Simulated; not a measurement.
Below: the phonon branches of CmAs (Fm-3m), space group Fm-3m.

Method: DFT PBEsol, scalar-relativistic, plane waves, PAW. Settings: cutoff 420 eV, 12×12×12 k-mesh, 4×4×4 q-mesh, Gaussian occupations, smearing width 0.15 eV, collinear spin, PAW set soft 2, starting moments 7.36 0 μB. The run is spin-polarised, with a total moment of 6.96 μB a cell (absolute 7.13). The ferromagnetic order comes from parallel starting moments and need not be the ground state. The volume was held at that of the database entry and not relaxed, so the modes belong to a cell under -2.86 GPa at this level. The magnetic start carried on was not the lowest tried: another (antiferromagnetic, q = (0.5, 0.5, 0)) ended 0.5 meV/atom lower in single points. With no gap, or one that is small against the smearing, the frequencies hang on the k mesh and the smearing, most of all near Kohn anomalies. Spin-orbit coupling is left out, which can matter for the heavy elements here.

Interpolated from a 4×4×4 q mesh. The phonon branches at the labelled points (cm⁻¹):

| point | branch 1 | branch 2 | branch 3 | branch 4 | branch 5 | branch 6 |
| --- | --- | --- | --- | --- | --- | --- |
| Γ | 0 | 0 | 0 | 142 | 142 | 142 |
| halfway | 42 | 42 | 86 | 146 | 146 | 161 |
| X | 61 | 61 | 79 | 145 | 145 | 156 |
| halfway | 65 | 69 | 78 | 145 | 150 | 156 |
| U | 73 | 74 | 87 | 145 | 156 | 159 |
| jump to K | 73 | 74 | 87 | 145 | 156 | 159 |
| halfway | 48 | 64 | 88 | 144 | 151 | 167 |
| Γ | 0 | 0 | 0 | 142 | 142 | 142 |
| halfway | 52 | 52 | 75 | 144 | 144 | 170 |
| L | 74 | 74 | 117 | 145 | 145 | 169 |
| halfway | 75 | 75 | 103 | 146 | 151 | 165 |
| W | 71 | 71 | 92 | 155 | 155 | 155 |
| halfway | 64 | 77 | 78 | 149 | 150 | 156 |
| X | 61 | 61 | 79 | 145 | 145 | 156 |

The phonon branches as a text plot (rows in cm⁻¹):

```
    171 |                       *           *********
    163 |      *           ***** *         *         ****
    156 |   *** ****************  **      *             *********
    149 |  * *******  **    *********    *        *******   ****
    142 |****       ********    *********************           *
    134 |
    127 |
    120 |                                        **
    113 |                                       *  **
    105 |                   ***                *     **
     98 |                  *   *              *        **
     91 |       ****            *                        ***
     83 |      *    *    **                  *              **
     76 |    **      **********  *          *   *********   *****
     69 |              *** **  *              **         *****
     62 |   *       ****     ** * **       * *                ***
     54 |        ***           * *          *
     47 |       *               * **      **
     40 |  *   *                 *  *
     33 |    **                   ***    **
     25 | * *                       *    *
     18 |  *                         *  *
     11 | *                          *  *
      4 |*                            **
         Γ           X  U|K            Γ         L        W     X
```

In doubt: an open 5f shell, unless half filled, can sit in one of many states, so energies may not be the lowest and differences between runs may mislead.

Describe the result.

With 2 atoms in the cell there are 6 branches, three of them acoustic and zero at Γ. The masses differ by a factor of 3.3 (Cm against As): the 3 top branches, three for each As, split off, and on this path no mode lies between 117 and 142 cm⁻¹. The highest branch reaches 174 cm⁻¹ on this path, between Γ and L. No branch goes imaginary on this path.

Cost of the run (DFPT phonons, PBEsol, spin-polarised, CmAs, 2 atoms, k-mesh 12×12×12, cutoff 420 eV, q-mesh 4×4×4): 15 min of wall time on 4 threads of Arm Neoverse V2, shared host.

[Logs are printed without paths, hosts, clocks, repeated set-up lines and the standing remarks that a program may print on its own settings, such as how far it seeks lower states.]

[Hosts, paths, dates, database ids (printed as entryN), source tags and the programs' standing remarks are cut or masked in the printed files.]
